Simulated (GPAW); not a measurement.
Entries from a set of simulations; values are calculated unless marked as measured.

```xyz
2
Lattice="0.000 2.389 2.389 2.389 0.000 2.389 2.389 2.389 0.000" Properties=species:S:1:pos:R:3 pbc="T T T" subject="Optical response of BAs" method="DFT, LDA, plane-wave PAW (GPAW data sets), scalar-relativistic, RPA, optical limit" program="GPAW 26.7.0" settings="response mesh 12×12×12, line width 0.15 eV, local field cutoff 50 eV, cutoff 500 eV, RPA kernel" cost="1 run, 4.3 s in all on 1 thread of Arm Neoverse V1, shared host (the runs of this entry)" notes="Excitons and phonon-assisted transitions are missing; LDA gaps are as a rule too small, which pulls the onset down and ε∞ up. Distinct maxima of Im ε, read by a parabola through the highest points, lie at 5.50 eV (32), 6.51 eV (21) and 8.95 eV (5.3)." electronic_dielectric_constant_eps_infinity_mean_over_x_y_and_z_by_symmetry_where_fewer_were_run_rpa="9.70" main_peak_of_im_epsilon_first_axis="5.50 eV"
As    3.583    3.583    3.583
B     0.000    0.000    0.000
```

[Machine, clock and banner lines and Python warnings are left out of the logs.]

[Logs are printed without paths, hosts, clocks, repeated set-up lines and the standing remarks that a program may print on its own settings, such as how far it seeks lower states.]

[Hosts, paths, dates, database ids (printed as entryN), source tags and the programs' standing remarks are cut or masked in the printed files.]
